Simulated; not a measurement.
# Where V_N-V_Al puts its levels in the gap of AlN (F-43m)

Charge states of V_N-V_Al in AlN (F-43m), set against the band edges. Model: a cell of 54 host atoms with 1 N and 1 Al taken out.

Main program and level: unnamed code; place-levels on r2SCAN runs: charge-transition levels and formation energies with image-charge correction and potential alignment at the atomic sites.

Report form: the programs' logs are mostly left out.

## (1) The structure

The cell holds 52 atoms: 26 Al and 26 N. Its edges and angles: a = 9.270 Å, b = 9.270 Å, c = 9.270 Å, α = 60.0°, β = 60.0°, γ = 60.0°. It derives from AlN (space group F-43m). Nearest the centre at fractional (0.375, 0.375, 0.542): N12 at 2.38 Å, N24 at 2.38 Å, Al31 at 2.38 Å, Al43 at 2.38 Å, Al27 at 2.38 Å, N28 at 2.38 Å, N10 at 3.23 Å, N16 at 3.23 Å.

Structure file:

```xyz
52
Lattice="0.0000 6.5546 6.5546 6.5546 0.0000 6.5546 6.5546 6.5546 0.0000" Properties=species:S:1:pos:R:3 pbc="T T T"
Al    0.0000    0.0000    0.0000
N     1.0924    1.0924    1.0924
Al    2.1849    2.1849    0.0000
N     3.2773    3.2773    1.0924
Al    4.3698    4.3698    0.0000
N     5.4622    5.4622    1.0924
Al    2.1849    0.0000    2.1849
N     3.2773    1.0924    3.2773
Al    4.3698    2.1849    2.1849
N     5.4622    3.2773    3.2773
Al    6.5546    4.3698    2.1849
N     7.6471    5.4622    3.2773
Al    4.3698    0.0000    4.3698
N     5.4622    1.0924    5.4622
Al    6.5546    2.1849    4.3698
N     7.6471    3.2773    5.4622
Al    8.7395    4.3698    4.3698
N     9.8320    5.4622    5.4622
Al    0.0000    2.1849    2.1849
N     1.0924    3.2773    3.2773
Al    2.1849    4.3698    2.1849
N     3.2773    5.4622    3.2773
Al    4.3698    6.5546    2.1849
N     5.4622    7.6471    3.2773
Al    2.1849    2.1849    4.3698
N     3.2773    3.2773    5.4622
Al    4.3698    4.3698    4.3698
N     7.6471    7.6471    5.4622
Al    4.3698    2.1849    6.5546
N     5.4622    3.2773    7.6471
Al    6.5546    4.3698    6.5546
N     7.6471    5.4622    7.6471
Al    8.7395    6.5546    6.5546
N     9.8320    7.6471    7.6471
Al    0.0000    4.3698    4.3698
N     1.0924    5.4622    5.4622
Al    2.1849    6.5546    4.3698
N     3.2773    7.6471    5.4622
Al    4.3698    8.7395    4.3698
N     5.4622    9.8320    5.4622
Al    2.1849    4.3698    6.5546
N     3.2773    5.4622    7.6471
Al    4.3698    6.5546    6.5546
N     5.4622    7.6471    7.6471
Al    6.5546    8.7395    6.5546
N     7.6471    9.8320    7.6471
Al    4.3698    4.3698    8.7395
N     5.4622    5.4622    9.8320
Al    6.5546    6.5546    8.7395
N     7.6471    7.6471    9.8320
Al    8.7395    8.7395    8.7395
N     9.8320    9.8320    9.8320
```

Known beforehand: the electronic dielectric constant, 4.64, and the static one, 8.52, computed on the host (DFPT, PBEsol, on the r2SCAN cell), and a cell off the functional's own equilibrium shifts the ionic part.

The cell's shortest repeat is 9.3 Å.

## (2) The runs of each charge state

A transition level is the Fermi level at which two charge states cost the same, so each charge needs its own total energy, at its own relaxed structure.

Random displacements of about 0.05 Å break the site symmetry at the start, so that the relaxation can reach a distorted minimum if there is one. Forces are taken at one point at (¼, ¼, ¼). The cell holds 2 electrons more than the neutral one, with a uniform background that keeps it neutral on the whole.

The sampling was tested on the host first: at the k-points planned (1x1x1 shifted 0.25 0.25 0.25) its energy lies 0.045 eV an atom from the dense-mesh value, so the final energies take a denser sampling.

One of the inputs; charge, spin and start change from state to state.

The input, qm2.relax/input.yaml:

```yaml
crystal:
  lattice:
    - [0.0, 6.55463774, 6.55463774]
    - [6.55463774, 0.0, 6.55463774]
    - [6.55463774, 6.55463774, 0.0]
  atoms:
    - { symbol: Al, position: [0.0, 0.0, 0.0] }
    - { symbol: "N", position: [0.08333333, 0.08333333, 0.08333333] }
    - { symbol: Al, position: [0.0, 0.0, 0.33333333] }
    - { symbol: "N", position: [0.08333333, 0.08333333, 0.41666667] }
    - { symbol: Al, position: [0.0, 0.0, 0.66666667] }
    - { symbol: "N", position: [0.08333333, 0.08333333, 0.75] }
    - { symbol: Al, position: [0.0, 0.33333333, 0.0] }
    - { symbol: "N", position: [0.08333333, 0.41666667, 0.08333333] }
    - { symbol: Al, position: [0.0, 0.33333333, 0.33333333] }
    - { symbol: "N", position: [0.08333333, 0.41666667, 0.41666667] }
    - { symbol: Al, position: [0.0, 0.33333333, 0.66666667] }
    - { symbol: "N", position: [0.08333333, 0.41666667, 0.75] }
    - { symbol: Al, position: [0.0, 0.66666667, 0.0] }
    - { symbol: "N", position: [0.08333333, 0.75, 0.08333333] }
    - { symbol: Al, position: [0.0, 0.66666667, 0.33333333] }
    - { symbol: "N", position: [0.08333333, 0.75, 0.41666667] }
    - { symbol: Al, position: [0.0, 0.66666667, 0.66666667] }
    - { symbol: "N", position: [0.08333333, 0.75, 0.75] }
    - { symbol: Al, position: [0.33333333, 0.0, 0.0] }
    - { symbol: "N", position: [0.41666667, 0.08333333, 0.08333333] }
    - { symbol: Al, position: [0.33333333, 0.0, 0.33333333] }
    - { symbol: "N", position: [0.41666667, 0.08333333, 0.41666667] }
    - { symbol: Al, position: [0.33333333, 0.0, 0.66666667] }
    - { symbol: "N", position: [0.41666667, 0.08333333, 0.75] }
    - { symbol: Al, position: [0.33333333, 0.33333333, 0.0] }
    - { symbol: "N", position: [0.41666667, 0.41666667, 0.08333333] }
    - { symbol: Al, position: [0.33333333, 0.33333333, 0.33333333] }
    - { symbol: "N", position: [0.41666667, 0.41666667, 0.75] }
    - { symbol: Al, position: [0.33333333, 0.66666667, 0.0] }
    - { symbol: "N", position: [0.41666667, 0.75, 0.08333333] }
    - { symbol: Al, position: [0.33333333, 0.66666667, 0.33333333] }
    - { symbol: "N", position: [0.41666667, 0.75, 0.41666667] }
    - { symbol: Al, position: [0.33333333, 0.66666667, 0.66666667] }
    - { symbol: "N", position: [0.41666667, 0.75, 0.75] }
    - { symbol: Al, position: [0.66666667, 0.0, 0.0] }
    - { symbol: "N", position: [0.75, 0.08333333, 0.08333333] }
    - { symbol: Al, position: [0.66666667, 0.0, 0.33333333] }
    - { symbol: "N", position: [0.75, 0.08333333, 0.41666667] }
    - { symbol: Al, position: [0.66666667, 0.0, 0.66666667] }
    - { symbol: "N", position: [0.75, 0.08333333, 0.75] }
    - { symbol: Al, position: [0.66666667, 0.33333333, 0.0] }
    - { symbol: "N", position: [0.75, 0.41666667, 0.08333333] }
    - { symbol: Al, position: [0.66666667, 0.33333333, 0.33333333] }
    - { symbol: "N", position: [0.75, 0.41666667, 0.41666667] }
    - { symbol: Al, position: [0.66666667, 0.33333333, 0.66666667] }
    - { symbol: "N", position: [0.75, 0.41666667, 0.75] }
    - { symbol: Al, position: [0.66666667, 0.66666667, 0.0] }
    - { symbol: "N", position: [0.75, 0.75, 0.08333333] }
    - { symbol: Al, position: [0.66666667, 0.66666667, 0.33333333] }
    - { symbol: "N", position: [0.75, 0.75, 0.41666667] }
    - { symbol: Al, position: [0.66666667, 0.66666667, 0.66666667] }
    - { symbol: "N", position: [0.75, 0.75, 0.75] }
  host:
    repeats: [3, 3, 3]
    atoms:
      - { symbol: Al, position: [0.0, 0.0, 0.0] }
      - { symbol: "N", position: [0.25, 0.25, 0.25] }
total_charge: -2
basis:
  ecutwfc: 500
  xc_grid: 2
hamiltonian:
  xc: r2scan
kpoints:
  mp_grid: { grid: [1, 1, 1], shift: [0.25, 0.25, 0.25] }
scf:
  occupations: { method: fixed }
  max_iter: 60
output:
  forces: true
  charged_corrections:
    epsilon: 4.64
    static_epsilon: 8.52
    defect_position: [0.375, 0.375, 0.541667]
relax:
  f_tol: 0.02
  max_steps: 80
  random_displacement: { amplitude: 0.05, seed: 3561 }
checkpoint:
  write: "../qm2.relax.run"
  compress: false
  write_wavefunctions: true
  write_every: 100000
```

Launch:

```sh
dft run input.yaml --threads 4 --pin off --max-ram 7536MiB --backend cpu --events-out ev --progress --plain --runs-dir out
```

The relaxed structure is kept and the sampling changed to a 2×2×2 shifted mesh.

The run of this state that the levels use, under r2SCAN:

The input, qm2.point/input.yaml:

```yaml
crystal:
  checkpoint: "../qm2.relax.run"
  host: checkpoint
total_charge: -2
basis:
  ecutwfc: 500
  xc_grid: 2
hamiltonian:
  xc: r2scan
kpoints:
  mp_grid: { grid: [2, 2, 2], shift: [0.5, 0.5, 0.5] }
scf:
  occupations: { method: fermi_dirac, width: 0.01 }
  max_iter: 60
output:
  forces: true
  eigenvalues: true
  charged_corrections:
    epsilon: 4.64
    static_epsilon: 8.52
    defect_position: [0.375, 0.375, 0.541667]
  eigenstates: { localisation: true }
  populations: true
checkpoint:
  read: "../qm2.relax.run"
  write: "../qm2.point.run"
  compress: false
  write_wavefunctions: false
  write_every: 100000
```

Relaxations under r2SCAN at one point at (¼, ¼, ¼); times on 4 threads of Arm Neoverse V1, shared host:

| charge | moment (μB) | occupations | outcome | steps | largest displacement against the far atoms (Å) | time |
| --- | --- | --- | --- | --- | --- | --- |
| −2 | 0 | fixed | converged | 7 | 0.18 | 52 s |
| −2 | 2 | fixed | converged | 11 | 0.21 | 4.1 min |
| −1 | 1 | fixed | converged | 5 | 0.22 | 2.1 min |
| 0 | 0 | fixed | converged | 14 | 0.33 | 2.3 min |
| 0 | 2 | fixed | converged | 6 | 0.24 | 2.1 min |
| +1 | 1 | fixed | converged | 5 | 0.24 | 1.8 min |
| +2 | 0 | fixed | converged | 7 | 0.35 | 81 s |
| +2 | 2 | fixed | converged | 8 | 0.35 | 3.5 min |

Single points under r2SCAN at a 2×2×2 shifted mesh; times on 4 threads of Arm Neoverse V1, shared host:

| charge | moment (μB) | occupations | outcome | time |
| --- | --- | --- | --- | --- |
| −2 | 0 | fermi-dirac | converged | 42 s |
| −2 | 2 | fermi-dirac | converged | 2 min |
| −1 | 1 | fermi-dirac | converged | 2.1 min |
| 0 | 0 | fermi-dirac | converged | 46 s |
| 0 | 2 | fermi-dirac | converged | 2 min |
| +1 | 1 | fermi-dirac | converged | 2 min |
| +2 | 0 | fermi-dirac | converged | 44 s |
| +2 | 2 | fermi-dirac | converged | 2 min |

Distances (Å) from the ideal centre to the nearest atoms after relaxation with r2SCAN:

| charge | moment (μB) | 1. | 2. | 3. | 4. | 5. | 6. |
| --- | --- | --- | --- | --- | --- | --- | --- |
| −2 | 0 | Al 2.33 | Al 2.35 | Al 2.35 | N 2.52 | N 2.52 | N 2.55 |
| −2 | 2 | Al 2.29 | Al 2.29 | Al 2.34 | N 2.51 | N 2.54 | N 2.58 |
| −1 | 1 | Al 2.34 | Al 2.34 | Al 2.34 | N 2.53 | N 2.55 | N 2.58 |
| 0 | 0 | N 2.51 | N 2.52 | N 2.54 | Al 2.67 | Al 2.68 | Al 2.68 |
| 0 | 2 | Al 2.35 | Al 2.36 | Al 2.36 | N 2.56 | N 2.57 | N 2.61 |
| +1 | 1 | Al 2.52 | Al 2.52 | Al 2.52 | N 2.56 | N 2.57 | N 2.60 |
| +2 | 0 | N 2.52 | N 2.57 | N 2.66 | Al 2.68 | Al 2.70 | Al 2.70 |
| +2 | 2 | N 2.55 | N 2.55 | N 2.59 | Al 2.70 | Al 2.70 | Al 2.71 |

## (3) Levels against the band edges, r2SCAN

A charged cell interacts with its images and the background, and its potential has another zero than the host's. place-levels removes the first by a point-charge model, screened by the static dielectric constant since the ions have relaxed around the charge, and the second by comparing potentials at atoms far from the defect.

The host is a run of the defect-free crystal in the same cutoffs, grids and k-points, so that basis and sampling errors cancel in part in the differences. The host is run in a cell of 2 atoms on a matching mesh. Its band edges are searched through the zone by a band path, so the gap is smaller than, or equal to, that on the mesh. Chemical potentials are energies per atom of N (N2 molecule) and Al (fcc), run with the same functional and cutoff.

The input, levels.point.yaml:

```yaml
host:
  run: host.point.run
states: [qm2.point.run, qm2_M2.point.run, qm1_M1.point.run, q0.point.run, q0_M2.point.run, qp1_M1.point.run, qp2.point.run, qp2_M2.point.run]
geometry_from:
  qm2.point.run: qm2.relax.run
  qm2_M2.point.run: qm2_M2.relax.run
  qm1_M1.point.run: qm1_M1.relax.run
  q0.point.run: q0.relax.run
  q0_M2.point.run: q0_M2.relax.run
  qp1_M1.point.run: qp1_M1.relax.run
  qp2.point.run: qp2.relax.run
  qp2_M2.point.run: qp2_M2.relax.run
  host.point.run: host.relax.run
chemical_potentials:
  "N":
    energy: -384.812052
    dataset: "<sha256 of the dataset>"
  Al:
    energy: -540.416008
    dataset: <sha256 of the dataset>
epsilon: 4.64
static_epsilon: 8.52
vertical:
  - { from: qm2.point.run, to: qm2.point_neutral.run }
  - { from: qm2_M2.point.run, to: qm2_M2.point_neutral.run }
  - { from: qm1_M1.point.run, to: qm1_M1.point_neutral.run }
  - { from: qp1_M1.point.run, to: qp1_M1.point_neutral.run }
  - { from: qp2.point.run, to: qp2.point_neutral.run }
  - { from: qp2_M2.point.run, to: qp2_M2.point_neutral.run }
```

Launch:

```sh
dft place-levels levels.point.yaml -- --threads 4 --pin off --max-ram 7536MiB
```

Elapsed: 0.92 s, on 4 threads of Arm Neoverse V1, shared host.

Under r2SCAN the gap is 3.93 eV, (+2/+1) 0.71, (+1/0) 1.40, (0/−1) 1.87, (−1/−2) 2.45 eV.

Levels between the charges placed, in eV above the valence top:

|  | gap (eV) | (+2/+1) | (+1/0) | (0/−1) | (−1/−2) |
| --- | --- | --- | --- | --- | --- |
| r2SCAN | 3.93 | 0.71 | 1.40 | 1.87 | 2.45 |

Corrections by state:

| charge | moment (μB) | image terms and alignment (eV) | band filling (eV) | ε used | over the lowest of its charge, as the program ranks them, band filling apart (eV) |
| --- | --- | --- | --- | --- | --- |
| +2 | 2.0 | 0.056 | - | 8.52 | 0.000 |
| +1 | 1.0 | -0.238 | - | 8.52 | 0.000 |
| 0 | 0.0 | 0.000 | - | - | 0.000 |
| −1 | 1.0 | 0.799 | - | 8.52 | 0.000 |
| −2 | 0.0 | 2.134 | - | 8.52 | 0.000 |
| +2 | 0.0 | -0.033 | - | 8.52 | 0.555 |
| 0 | 2.0 | 0.000 | - | - | 0.004 |
| −2 | 2.0 | 2.055 | - | 8.52 | 2.425 |

The charged structures listed were also run neutral, and place-levels reads from each pair, by the potential or the spins, how wide the charge is by which they differ; that can be the carrier of either run.

| charge | rms radius (Å) | spread where it is widest against the cell (Å) | wide from (Å) | reading |
| --- | --- | --- | --- | --- |
| +2 | 1.8 | 1.24 | 1.31 | narrow |
| +1 | 1.6 | 1.13 | 1.31 | narrow |
| −1 | 2.4 | 1.80 | 1.31 | wide |
| −2 | 2.2 | 1.36 | 1.31 | wide |

The neutral runs of these pairs need not share the spin of the lowest neutral state, and very wide values only mean spread over the cell.

From the program's caveats on the states, each cut to its opening words:

- charge +2 (2 μB): it parts from the run that its charge is read beside by 2 carriers, of which the mean alone is read, by its potential at epsilon 4.64, taken for that of held [...]
- charge +2 (2 μB): its alignment with the host at atomic sites is doubtful: the mean over the far sites moves by -0.0603 eV from their farther parts to their nearer, more than [...]
- charge +2 (2 μB): its displacements don't fall off away from the defect: farther atoms stand 0.011 Å off the host's places
- charge +2 (2 μB), +1 (1 μB), −1 (1 μB), 0 (2 μB), −2 (2 μB): flagged: stability check not made
- charge +1 (1 μB): the far atoms show a dipole or second moment of the defect's charge, for which the correction takes or leaves out 0.448 eV: further moments aren't read, and [...]
- charge 0: the far atoms show a dipole or second moment of the defect's charge, for which the correction takes or leaves out 2.364 eV: further moments aren't read, and [...]
- charge 0: its displacements don't fall off away from the defect: farther atoms stand 0.024 Å off the host's places
- charge −1 (1 μB): it parts from the run at its places by a charge that spreads by about 1.8 Å along one vector (1.3 Å or more is wide), by its potential at epsilon 4.64, taken [...]
- charge −1 (1 μB): the host's ions (past the first shell or, of a walk that freed a part, those that it held) aren't shown at rest: they stand up to 0.060 Å off their sites, 0.81 [...]
- charge −1 (1 μB): the far atoms show a dipole or second moment of the defect's charge, for which the correction takes or leaves out 0.406 eV: further moments aren't read, and [...]
- charge −1 (1 μB): its displacements don't fall off away from the defect: farther atoms stand 0.012 Å off the host's places
- charge −2: it parts from the run at its places by a charge that spreads by about 1.4 Å along one vector (1.3 Å or more is wide), by its potential at epsilon 4.64, taken [...]
- charge −2: its alignment with the host at atomic sites is doubtful: the mean over the far sites moves by +0.0551 eV from their farther parts to their nearer, more than [...]
- charge −2: the far atoms show a dipole or second moment of the defect's charge, for which the correction takes or leaves out 1.076 eV: further moments aren't read, and [...]

The host's formation energy from the elements is -1.604 eV per atom; it sets how far the chemical potentials can move.

(Continued in part 2 of 2.)

[Logs are printed without paths, hosts, clocks, repeated set-up lines and the standing remarks that a program may print on its own settings, such as how far it seeks lower states.]

[Hosts, paths, dates, database ids (printed as entryN), source tags and the programs' standing remarks are cut or masked in the printed files.]

[Where a table of states has a column of steps, it counts the stored structures, which are thinned; the runs took as many ionic steps or more.]

[A defect's name tells the site on which it was built; relaxed atoms can leave that site.]

[For some hosts the program warned that the k-mesh of the response run may be too coarse for force constants and the static dielectric constant; such warnings are not shown here.]
